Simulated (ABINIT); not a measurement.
# RbBr (Fm-3m): changed settings of a GW run in ABINIT

What do changed inputs do to GW on RbBr (Fm-3m)?

Program: ABINIT 10.8.3. Level of theory: PBE and many-body steps on it, plane waves. Results are calculated unless marked as measured.

The database entry behind the starting cell differs from later determinations by our own check (about 0.5 % short), so it need not match the best structure at ambient conditions.

## 1. Set-up

The structure is cubic, space group Fm-3m (No. 225). The conventional cell has a = 6.854 Å, b = 6.854 Å, c = 6.854 Å, α = 90.00°, β = 90.00°, γ = 90.00°. Nearest to Rb lie 6 Br at 3.43 Å. Nearest to Br lie 6 Rb at 3.43 Å. Farther neighbours and most contacts between anions are not listed.

The cell and positions come from the Crystallography Open Database and are kept as given unless a step says otherwise.

## 2. Screening, 4×4×4 mesh, 310 bands, screening to 217.7 eV

This step: ABINIT 10.8.3; RPA screening on PBE, plane waves, norm-conserving pseudopotentials.

The RPA dielectric matrix is built and inverted for each q.

run.abi

```
acell 3*1.0 Angstrom
rprim 
  -0.000000000000 3.427000000000 3.427000000000
  3.427000000000 -0.000000000000 3.427000000000
  3.427000000000 3.427000000000 -0.000000000000
ntypat 2
znucl 37 35
natom 2
typat 1 2
xred 
  0.000000000000 0.000000000000 0.000000000000
  0.500000000000 0.500000000000 0.500000000000
pp_dirpath "pseudos"
pseudos "Rb.upf, Br.upf"
ecut 19
ngkpt 4 4 4
nshiftk 1
shiftk 0 0 0
kptopt 1
chksymbreak 0
istwfk *1
occopt 1
irdwfk 1
optdriver 3
nband 310
ecuteps 8
inclvkb 2
awtr 1
symchi 1
indata_prefix "in"
outdata_prefix "out"
tmpdata_prefix "tmp"
```

The run is started by

```bash
> OMP_NUM_THREADS=1 mpirun -n 4 abinit run.abi > log
```

Log:

```text
.Version 10.8.3 of ABINIT. v10.8.2 released Aug 2026.

 Symmetries : space group Fm -3 m (#225); Bravais cF (face-center cubic)
[... echo of the input left out ...]
== DATASET  1 ==================================================================
-   mpi_nproc: 4, omp_nthreads: 1 (-1 if OMP is not activated)

--- !DatasetInfo
iteration_state: {dtset: 1, }
dimensions: {natom: 2, nkpt: 8, mband: 310, nsppol: 1, nspinor: 1, nspden: 1, mpw: 2180, }
cutoff_energies: {ecut:  19.0, pawecutdg:  -1.0, }
electrons: {nelect:   1.60000000E+01, charge:   0.00000000E+00, occopt:   1.00000000E+00, tsmear:   1.00000000E-02, }

 SCREENING: Calculation of the susceptibility and dielectric matrices

 Based on a program developped by R.W. Godby, V. Olevano, G. Onida, and L. Reining.
 Incorporated in ABINIT by V. Olevano, G.-M. Rignanese, and M. Torrent.
.Using double precision arithmetic ; gwpc =  8

[... cell and pseudopotentials left out ...]
--------------------------------------------------------------------------------

 ==== K-mesh for the wavefunctions ====
 Number of points in the irreducible wedge :     8
[... list of points left out ...]
 Together with 48 symmetry operations and time-reversal symmetry
 yields    64 points in the full Brillouin Zone.

 ==== Q-mesh for the screening function ====
 Number of points in the irreducible wedge :     8
[... list of points left out ...]
 Together with 48 symmetry operations and time-reversal symmetry
 yields    64 points in the full Brillouin Zone.

 setmesh: FFT mesh size selected  =    30x   30x   30
          total number of points  =        27000

 vcoul_init : cutoff-mode = AUXILIARY_FUNCTION
 q-points for optical limit:   1
     1)      0.000010    0.000020    0.000030

- screening: taking advantage of time-reversal symmetry
- Maximum band index for partially occupied states nbvw = 8
- Remaining bands to be divided among processors   nbcw = 302
- Number of bands treated by each node ~75

 Number of electrons calculated from density =   16.0000; Expected =   16.0000
 average of density, n =  0.029454
 r_s =    2.0087
 omega_plasma =   16.5551 [eV]

 calculating chi0 at frequencies [eV] :
  1    0.000000E+00    0.000000E+00
  2    0.000000E+00    1.655507E+01

--------------------------------------------------------------------------------
  q-point number  1        q = ( 0.000000, 0.000000, 0.000000) [r.l.u.]
--------------------------------------------------------------------------------
[... chi0 elements left out ...]
 For q-point:  0.000010 0.000020 0.000030
  dielectric constant =   2.3654
  dielectric constant without local fields =   2.8437

  Average fulfillment of the sum rule on Im[epsilon] for q-point    1 :     95.36  [%]
[... wings left out ...]
  q-point number  2        q = ( 0.250000, 0.000000, 0.000000) [r.l.u.]
--------------------------------------------------------------------------------
[... chi0 elements left out ...]
  Average fulfillment of the sum rule on Im[epsilon] for q-point    2 :     98.42  [%]

 [... 6 further q-points ...]
```

Run time: 6 min. Hardware: 4 MPI ranks of Intel Xeon Platinum 8259CL at 2.50GHz (Skylake/Cascade Lake), shared host; peak memory 1.6 GiB; 24 min of CPU time.

This step gave:

```yaml
eps_infinity_with_local_fields_on_this_mesh_along_the_program_s_q_direction: 2.365
the_same_without_local_fields: 2.844
plasma_frequency: 16.56 eV
plane_waves_in_the_screening_matrix: 561
```

Local fields lower ε∞ by 17 %.

## 3. Base

The self-energy is evaluated for the states that the input lists, and the levels follow from it, in one-shot runs by the linearised quasiparticle equation.

This step: G0W0 on PBE, plane waves, norm-conserving pseudopotentials.

run.abi: that of step 2 with these lines changed.

```diff
@@ -23,8 +23,15 @@
 irdwfk 1
-optdriver 3
+optdriver 4
 nband 310
+gwcalctyp 0
+ecutsigx 19
+symsigma 1
+nkptgw 1
+kptgw 
+  0.0000000000 0.0000000000 0.0000000000
+bdgw 
+  6 12
 ecuteps 8
-inclvkb 2
-awtr 1
-symchi 1
+irdscr 1
+ppmodel 1
 indata_prefix "in"
```

Log:

```text
.Version 10.8.3 of ABINIT. v10.8.2 released Aug 2026.

 Symmetries : space group Fm -3 m (#225); Bravais cF (face-center cubic)
[... echo of the input left out ...]
== DATASET  1 ==================================================================
-   mpi_nproc: 4, omp_nthreads: 1 (-1 if OMP is not activated)

--- !DatasetInfo
iteration_state: {dtset: 1, }
dimensions: {natom: 2, nkpt: 8, mband: 310, nsppol: 1, nspinor: 1, nspden: 1, mpw: 2180, }
cutoff_energies: {ecut:  19.0, pawecutdg:  -1.0, }
electrons: {nelect:   1.60000000E+01, charge:   0.00000000E+00, occopt:   1.00000000E+00, tsmear:   1.00000000E-02, }

 SIGMA: Calculation of the GW corrections

 Based on a program developped by R.W. Godby, V. Olevano, G. Onida, and L. Reining.
 Incorporated in ABINIT by V. Olevano, G.-M. Rignanese, and M. Torrent.
.Using double precision arithmetic ; gwpc =  8

[... cell and pseudopotentials left out ...]
--------------------------------------------------------------------------------

 ==== K-mesh for the wavefunctions ====
 Number of points in the irreducible wedge :     8
[... list of points left out ...]
 Together with 48 symmetry operations and time-reversal symmetry
 yields    64 points in the full Brillouin Zone.

 ==== Q-mesh for screening function ====
 Number of points in the irreducible wedge :     8
[... list of points left out ...]
 Together with 48 symmetry operations and time-reversal symmetry
 yields    64 points in the full Brillouin Zone.

 vcoul_init : cutoff-mode = AUXILIARY_FUNCTION
 q-points for optical limit:   1
     1)      0.000010    0.000020    0.000030
 setmesh: FFT mesh size selected  =    36x   36x   36
          total number of points  =        46656

 Number of electrons calculated from density =   16.0000; Expected =   16.0000
 average of density, n =  0.029454
 r_s =    2.0087
 omega_plasma =   16.5551 [eV]

 === KS Band Gaps ===
  >>>> For spin  1
   Minimum direct gap =   4.3636 [eV], located at k-point      :   0.0000  0.0000  0.0000
   Fundamental gap    =   4.3636 [eV], Top of valence bands at :   0.0000  0.0000  0.0000
                                       Bottom of conduction at :   0.0000  0.0000  0.0000
 SIGMA fundamental parameters:
 PLASMON POLE MODEL  1
 number of plane-waves for SigmaX                 2109
 number of plane-waves for SigmaC and W            561
 number of plane-waves for wavefunctions          2109
 number of bands                                   310
 number of independent spin polarizations            1
 number of spinorial components                      1
 number of k-points in IBZ                           8
 number of q-points in IBZ                           8
 number of symmetry operations                      48
 number of k-points in BZ                           64
 number of q-points in BZ                           64
 number of frequencies for dSigma/dE                 9
 frequency step for dSigma/dE [eV]                0.25
 number of omega for Sigma on real axis              0
 max omega for Sigma on real axis  [eV]           0.00
 zcut for avoiding poles [eV]                     0.10

 EPSILON^-1 parameters (SCR file):
 dimension of the eps^-1 matrix on file            561
 dimension of the eps^-1 matrix used               561
 number of plane-waves for wavefunctions          2109
 number of bands                                   310
 number of q-points in IBZ                           8
 number of frequencies                               2
 number of real frequencies                          1
 number of imag frequencies                          1

 matrix elements of self-energy operator (all in [eV])

 Perturbative Calculation

--- !SelfEnergy_ee
iteration_state: {dtset: 1, }
kpoint     : [   0.000,    0.000,    0.000, ]
spin       : 1
KS_gap     :    4.364
QP_gap     :    6.836
Delta_QP_KS:    2.472
data: !SigmaeeData |
     Band     E0 <VxcDFT>   SigX SigC(E0)      Z dSigC/dE  Sig(E)    E-E0       E
        6  -1.042 -12.668 -16.491   1.456   0.812  -0.232 -14.589  -1.921  -2.963
        7  -1.042 -12.668 -16.491   1.456   0.812  -0.232 -14.589  -1.921  -2.963
        8  -1.042 -12.668 -16.491   1.456   0.812  -0.232 -14.589  -1.921  -2.963
        9   3.322  -6.375  -2.894  -2.845   0.867  -0.153  -5.824   0.551   3.873
       10   6.243  -7.381  -3.248  -2.962   0.862  -0.160  -6.371   1.009   7.253
       11   6.243  -7.381  -3.248  -2.962   0.862  -0.160  -6.371   1.009   7.253
       12   6.243  -7.381  -3.248  -2.962   0.862  -0.160  -6.371   1.009   7.253

== END DATASET(S) ==============================================================
================================================================================

 -outvars: echo values of variables after computation  --------
           etotal      0.0000000000E+00
            nband         310
             nkpt           8
          spgroup         225
 [... the other variables as echoed above ...]

 Calculation completed.
```

Elapsed: 2.1 min, on 4 MPI ranks; peak memory 2.1 GiB; 8.5 min of CPU time.

This step gave:

| Item | Value |
| --- | --- |
| G0W0 gap on the points computed | 6.836 eV |
| starting gap on the mesh | 4.364 eV |
| k of the valence top | 0, 0, 0 |
| k of the conduction bottom | 0, 0, 0 |
| Z at the valence top | 0.812 |
| Z at the conduction bottom | 0.867 |
| least direct G0W0 gap on the computed points | 6.836 eV |

The gap on the mesh goes from 4.36 eV to 6.84 eV, a correction of +2.47 eV.

## 4. Exchange cutoff

run.abi: that of step 3 with these lines changed.

```diff
@@ -26,3 +26,3 @@
 gwcalctyp 0
-ecutsigx 19
+ecutsigx 2.9
 symsigma 1
```

Log:

```text
.Version 10.8.3 of ABINIT. v10.8.2 released Aug 2026.

 Symmetries : space group Fm -3 m (#225); Bravais cF (face-center cubic)
[... echo of the input left out ...]
== DATASET  1 ==================================================================
-   mpi_nproc: 4, omp_nthreads: 1 (-1 if OMP is not activated)

--- !DatasetInfo
iteration_state: {dtset: 1, }
dimensions: {natom: 2, nkpt: 8, mband: 310, nsppol: 1, nspinor: 1, nspden: 1, mpw: 2180, }
cutoff_energies: {ecut:  19.0, pawecutdg:  -1.0, }
electrons: {nelect:   1.60000000E+01, charge:   0.00000000E+00, occopt:   1.00000000E+00, tsmear:   1.00000000E-02, }

 SIGMA: Calculation of the GW corrections

 Based on a program developped by R.W. Godby, V. Olevano, G. Onida, and L. Reining.
 Incorporated in ABINIT by V. Olevano, G.-M. Rignanese, and M. Torrent.
.Using double precision arithmetic ; gwpc =  8

[... cell and pseudopotentials left out ...]
--------------------------------------------------------------------------------

 ==== K-mesh for the wavefunctions ====
 Number of points in the irreducible wedge :     8
[... list of points left out ...]
 Together with 48 symmetry operations and time-reversal symmetry
 yields    64 points in the full Brillouin Zone.

 ==== Q-mesh for screening function ====
 Number of points in the irreducible wedge :     8
[... list of points left out ...]
 Together with 48 symmetry operations and time-reversal symmetry
 yields    64 points in the full Brillouin Zone.

 vcoul_init : cutoff-mode = AUXILIARY_FUNCTION
 q-points for optical limit:   1
     1)      0.000010    0.000020    0.000030
 setmesh: FFT mesh size selected  =    25x   25x   25
          total number of points  =        15625

 Number of electrons calculated from density =   16.0000; Expected =   16.0000
[...]
number of q-points in BZ                           64
 number of frequencies for dSigma/dE                 9
 frequency step for dSigma/dE [eV]                0.25
 number of omega for Sigma on real axis              0
 max omega for Sigma on real axis  [eV]           0.00
 zcut for avoiding poles [eV]                     0.10

 EPSILON^-1 parameters (SCR file):
 dimension of the eps^-1 matrix on file            561
 dimension of the eps^-1 matrix used               137
 number of plane-waves for wavefunctions          2109
 number of bands                                   310
 number of q-points in IBZ                           8
 number of frequencies                               2
 number of real frequencies                          1
 number of imag frequencies                          1

 matrix elements of self-energy operator (all in [eV])

 Perturbative Calculation

--- !SelfEnergy_ee
iteration_state: {dtset: 1, }
kpoint     : [   0.000,    0.000,    0.000, ]
spin       : 1
KS_gap     :    4.364
QP_gap     :    6.557
Delta_QP_KS:    2.194
data: !SigmaeeData |
     Band     E0 <VxcDFT>   SigX SigC(E0)      Z dSigC/dE  Sig(E)    E-E0       E
        6  -1.042 -12.668 -16.198   1.679   0.816  -0.225 -14.179  -1.511  -2.553
        7  -1.042 -12.668 -16.198   1.679   0.816  -0.225 -14.179  -1.511  -2.553
        8  -1.042 -12.668 -16.198   1.679   0.816  -0.225 -14.179  -1.511  -2.553
        9   3.322  -6.375  -2.754  -2.834   0.868  -0.152  -5.692   0.683   4.005
       10   6.243  -7.381  -3.086  -2.943   0.863  -0.159  -6.214   1.167   7.410
       11   6.243  -7.381  -3.086  -2.943   0.863  -0.159  -6.214   1.167   7.410
       12   6.243  -7.381  -3.086  -2.943   0.863  -0.159  -6.214   1.167   7.410

== END DATASET(S) ==============================================================
================================================================================

 -outvars: echo values of variables after computation  --------
           etotal      0.0000000000E+00
            nband         310
             nkpt           8
          spgroup         225
 [... the other variables as echoed above ...]

 Calculation completed.
```

Elapsed: 14 s, on 4 MPI ranks; peak memory 0.9 GiB.

This step gave:

| Quantity | Value |
| --- | --- |
| G0W0 gap on the points computed | 6.558 eV |
| starting gap on the mesh | 4.364 eV |
| k of the valence top | 0, 0, 0 |
| k of the conduction bottom | 0, 0, 0 |
| Z at the valence top | 0.816 |
| Z at the conduction bottom | 0.868 |
| least direct G0W0 gap on the computed points | 6.558 eV |

## 5. Scissors in G

run.abi: that of step 4 with these lines changed.

```diff
@@ -26,3 +26,3 @@
 gwcalctyp 0
-ecutsigx 2.9
+ecutsigx 19
 symsigma 1
@@ -36,2 +36,3 @@
 ppmodel 1
+mbpt_sciss 0.5 eV
 indata_prefix "in"
```

Log:

```text
.Version 10.8.3 of ABINIT. v10.8.2 released Aug 2026.

 Symmetries : space group Fm -3 m (#225); Bravais cF (face-center cubic)
[... echo of the input left out ...]
== DATASET  1 ==================================================================
-   mpi_nproc: 4, omp_nthreads: 1 (-1 if OMP is not activated)

--- !DatasetInfo
iteration_state: {dtset: 1, }
dimensions: {natom: 2, nkpt: 8, mband: 310, nsppol: 1, nspinor: 1, nspden: 1, mpw: 2180, }
cutoff_energies: {ecut:  19.0, pawecutdg:  -1.0, }
electrons: {nelect:   1.60000000E+01, charge:   0.00000000E+00, occopt:   1.00000000E+00, tsmear:   1.00000000E-02, }

 SIGMA: Calculation of the GW corrections

 Based on a program developped by R.W. Godby, V. Olevano, G. Onida, and L. Reining.
 Incorporated in ABINIT by V. Olevano, G.-M. Rignanese, and M. Torrent.
.Using double precision arithmetic ; gwpc =  8

[... cell and pseudopotentials left out ...]
--------------------------------------------------------------------------------

 ==== K-mesh for the wavefunctions ====
 Number of points in the irreducible wedge :     8
[... list of points left out ...]
 Together with 48 symmetry operations and time-reversal symmetry
 yields    64 points in the full Brillouin Zone.

 ==== Q-mesh for screening function ====
 Number of points in the irreducible wedge :     8
[... list of points left out ...]
 Together with 48 symmetry operations and time-reversal symmetry
 yields    64 points in the full Brillouin Zone.

 vcoul_init : cutoff-mode = AUXILIARY_FUNCTION
 q-points for optical limit:   1
     1)      0.000010    0.000020    0.000030
 setmesh: FFT mesh size selected  =    36x   36x   36
          total number of points  =        46656

 Number of electrons calculated from density =   16.0000; Expected =   16.0000
[...]
number of frequencies for dSigma/dE                 9
 frequency step for dSigma/dE [eV]                0.25
 number of omega for Sigma on real axis              0
 max omega for Sigma on real axis  [eV]           0.00
 zcut for avoiding poles [eV]                     0.10
 scissor energy [eV]                              0.50

 EPSILON^-1 parameters (SCR file):
 dimension of the eps^-1 matrix on file            561
 dimension of the eps^-1 matrix used               561
 number of plane-waves for wavefunctions          2109
 number of bands                                   310
 number of q-points in IBZ                           8
 number of frequencies                               2
 number of real frequencies                          1
 number of imag frequencies                          1

 matrix elements of self-energy operator (all in [eV])

 Perturbative Calculation

--- !SelfEnergy_ee
iteration_state: {dtset: 1, }
kpoint     : [   0.000,    0.000,    0.000, ]
spin       : 1
KS_gap     :    4.364
QP_gap     :    6.879
Delta_QP_KS:    2.515
data: !SigmaeeData |
     Band     E0 <VxcDFT>   SigX SigC(E0)      Z dSigC/dE  Sig(E)    E-E0       E
        6  -1.042 -12.668 -16.491   1.479   0.812  -0.231 -14.572  -1.904  -2.945
        7  -1.042 -12.668 -16.491   1.479   0.812  -0.231 -14.572  -1.904  -2.945
        8  -1.042 -12.668 -16.491   1.479   0.812  -0.231 -14.572  -1.904  -2.945
        9   3.322  -6.375  -2.894  -2.852   0.868  -0.152  -5.763   0.612   3.933
       10   6.243  -7.381  -3.248  -2.968   0.863  -0.159  -6.308   1.073   7.316
       11   6.243  -7.381  -3.248  -2.968   0.863  -0.159  -6.308   1.073   7.316
       12   6.243  -7.381  -3.248  -2.968   0.863  -0.159  -6.308   1.073   7.316

== END DATASET(S) ==============================================================
================================================================================

 -outvars: echo values of variables after computation  --------
           etotal      0.0000000000E+00
            nband         310
             nkpt           8
          spgroup         225
 [... the other variables as echoed above ...]

 Calculation completed.
```

The job ended after 2.1 min (4 MPI ranks; peak memory 2.1 GiB).

Numbers from this step:

```
G0W0 gap on the points computed              : 6.878 eV
starting gap on the mesh                     : 4.364 eV
k of the valence top                         : 0, 0, 0
k of the conduction bottom                   : 0, 0, 0
Z at the valence top                         : 0.812
Z at the conduction bottom                   : 0.868
least direct G0W0 gap on the computed points : 6.878 eV
```

(Part 1 of 2 ends here.)

[Paths, hosts, dates, memory and timing lines, banners, echoed tables and standing remarks are left out of the program output.]

[Logs are printed without paths, hosts, clocks, repeated set-up lines and the standing remarks that a program may print on its own settings, such as how far it seeks lower states.]

[Runs of the session that timed out or met a known fault of the program may be left out.]

[Hosts, paths, dates, database ids (printed as entryN), source tags and the programs' standing remarks are cut or masked in the printed files.]

[G0W0 gaps are taken among the corrected bands and points alone; a level outside them can change the order at an edge.]

[Where the unnamed code stands beside ABINIT at settings called matched, ABINIT's density can come from a denser mesh and the files from another edition; pairs whose starting gaps differed by over 0.03 eV were left out, so agreement reads better than it is.]
